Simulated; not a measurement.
Entries from a set of simulations; values are calculated unless marked as measured.

```json
{"subject": "PdS2 (Pbca) as a reference phase", "lattice_ang": [[5.483, 0.0, 0.0], [0.0, 5.5715, 0.0], [0.0, 0.0, 7.8878]], "atoms": [["Pd", 0.5, 0.0, 0.5], ["Pd", 1.0, 0.5, 0.5], ["Pd", 0.5, 0.5, 0.0], ["Pd", 1.0, 0.0, 0.0], ["S", 0.6048, 0.1106, 0.0787], ["S", 0.1048, 0.3894, 0.9213], ["S", 0.3952, 0.6106, 0.4213], ["S", 0.8952, 0.8894, 0.5787], ["S", 0.1048, 0.1106, 0.4213], ["S", 0.6048, 0.3894, 0.5787], ["S", 0.8952, 0.6106, 0.0787], ["S", 0.3952, 0.8894, 0.9213]], "method": "plane-wave PAW DFT, r2SCAN; relaxation of a reference phase for chemical potentials; PAW set soft_1", "program": "unnamed code", "settings": "cutoff 500 eV, 5×5×4 k-mesh, smearing width 0.01 eV, PAW set soft 1", "cost": "1 run, 60 s in all on 4 threads of Arm Neoverse V2, shared host (the runs of this entry)", "results": {"formation_energy_from_pd_fcc_and_s_pnnm": "-0.355 eV/atom", "volume_per_atom_start_and_end": "20.04 and 20.08 Å³", "cell_vectors_at_the_end_lengths": "5.483, 5.572, 7.888 Å"}}
```

[Logs are printed without paths, hosts, clocks, repeated set-up lines and the standing remarks that a program may print on its own settings, such as how far it seeks lower states.]

[Hosts, paths, dates, database ids (printed as entryN), source tags and the programs' standing remarks are cut or masked in the printed files.]
